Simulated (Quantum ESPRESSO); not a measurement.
Records of electronic-structure calculations.

CaF2 (Fluorite): zone-centre phonons. It takes space group Fm-3m (No. 225, cubic). Conventional cell: a = 5.509 Å, b = 5.509 Å, c = 5.509 Å, α = 90.00°, β = 90.00°, γ = 90.00°. Nearest to Ca lie 8 F at 2.39 Å. F has 4 Ca at 2.39 Å nearest. Farther neighbours and most contacts between anions are not listed. The calculation used DFT PBE, scalar-relativistic, plane waves, GBRV ultrasoft pseudopotentials in Quantum ESPRESSO 7.5, with cutoff 55 Ry, 8×8×8 k-mesh, fixed occupations, response threshold 1.00e-18, field response on, q point (0, 0, 0) in one of its runs. The space group after relaxation is Fm-3m and the volume per atom is 13.9 Å³. The gap on the k-mesh is 7.14 eV. The highest optical zone-centre mode (no LO-TO term) is 306.1 cm⁻¹ and the lowest optical zone-centre mode is 229.0 cm⁻¹. The highest mode moved by the LO-TO term is 448.9 cm⁻¹ and the mean high-frequency dielectric constant is 2.26. The largest Born charge in size (third of the trace) is 2.36 e. The mean static dielectric constant is 8.67. The imaginary optical modes at the zone centre (no q mesh in this session) are none. At the PBE level the optical modes of CaF2 (Fluorite) at the zone centre (no LO-TO term) run from 229 to 306 cm⁻¹. Along the directions run, the highest mode that the macroscopic field moves lies at 449 cm⁻¹. These are harmonic frequencies at zero temperature: anharmonic shifts and linewidths and thermal expansion are left out.

```
CELL_PARAMETERS angstrom
-2.75469 0.00000 2.75469
0.00000 2.75469 2.75469
-2.75469 2.75469 0.00000
ATOMIC_POSITIONS crystal
Ca 0.00000 0.00000 0.00000
F 0.75000 0.75000 0.75000
F 0.25000 0.25000 0.25000
```

Measured cost of this study's runs, whether or not they are used above (PBE, CaF2, 3 atoms), on shared hosts:

| program | run | k-mesh | cutoff | hardware | runs | wall time |
| --- | --- | --- | --- | --- | --- | --- |
| Quantum ESPRESSO's pw.x | SCF | 6×6×6 | 55 Ry | 4 MPI ranks of Arm Neoverse V2 | 1 | 3.5 s |
| Quantum ESPRESSO's pw.x | cell relaxation | 8×8×8 | 66 Ry | 4 MPI ranks of Arm Neoverse V2 | 1 | 41 s |
| Quantum ESPRESSO's pw.x | SCF | 8×8×8 | 55 Ry | 4 MPI ranks of Arm Neoverse V2 | 7 | 6.5 to 35 s each |
| Quantum ESPRESSO's ph.x | phonons by linear response | 8×8×8 | 55 Ry | 4 MPI ranks of Arm Neoverse V2 | 5 | 2 to 2.3 min each |
| Quantum ESPRESSO's dynmat.x | zone-centre modes, IR and Raman | 8×8×8 | 55 Ry | 1 thread of Arm Neoverse V2 | 2 | 0.47 s each |

Each time is that of one step. Some steps read the files of earlier runs, which need not all be listed here.

[Host names and launcher messages were left out of these logs when they were recorded.]

[Logs are printed without paths, hosts, clocks, repeated set-up lines and the standing remarks that a program may print on its own settings, such as how far it seeks lower states.]

[Hosts, paths, dates, database ids (printed as entryN), source tags and the programs' standing remarks are cut or masked in the printed files.]
